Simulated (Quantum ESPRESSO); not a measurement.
# BAs: pressure against volume, fitted and tested on a withheld row

System: BAs, 1 B and 1 As in the cell, space group F-43m. From the study “BAs (F-43m): phonon deformation potentials, worked out”.

Method: DFT LDA, scalar-relativistic, plane waves, PseudoDojo norm-conserving pseudopotentials (Quantum ESPRESSO 7.5). Settings shared by all rows: cutoff 88 Ry, 12×12×12 k-mesh, fixed occupations, SCF threshold 1.00e-12 Ry.

Each row is one run; the cell is scaled evenly and the fractional positions agree within 0.0002.

Computed values, one withheld (times on 4 MPI ranks of Arm Neoverse V2, shared host):

```
volume (Å³/atom)  pressure (GPa)   time
          12.449           10.28  8.4 s
          12.847               ?  8.4 s
          13.244           -0.01    9 s
          13.641           -4.09  9.7 s
          14.038           -7.60  8.9 s
```

Choose a law, fit it, and give the withheld pressure (volume = 12.847 Å³/atom).

**Law.** The bulk modulus is B = −dP/d ln V, and it changes with volume, so the pressure is fitted as a parabola in u = ln(V/13.244). In symbols, P = c0 + c1 u + c2 u², with pressure in GPa.

**Fit.** Least squares on 4 rows gives c0 = -2.1133e-5, c1 = -147.694 and c2 = 296.328.

```
volume (Å³/atom)          u  computed     fit  computed − fit
          12.449  -0.061904     10.28  10.278           0.002
          13.244          0     -0.01   0.000          -0.010
          13.641   0.029535     -4.09  -4.104           0.014
          14.038   0.058223     -7.60  -7.595          -0.005
```

At V = 13.244, where u = 0, the slope gives B = −dP/d ln V = 148 GPa. The fit crosses zero pressure at u = -1.4e-7, V = 13.24 Å³/atom.

**Prediction.** At volume = 12.847 Å³/atom, u = -0.030434, so the law predicts 4.769 GPa. The computed value is 4.75 GPa, 0.019 below the prediction (0.4 % of it). The row lies between fitted rows, so this is an interpolation.

[Host names and launcher messages were left out of these logs when they were recorded.]

[Logs are printed without paths, hosts, clocks, repeated set-up lines and the standing remarks that a program may print on its own settings, such as how far it seeks lower states.]

[Hosts, paths, dates, database ids (printed as entryN), source tags and the programs' standing remarks are cut or masked in the printed files.]
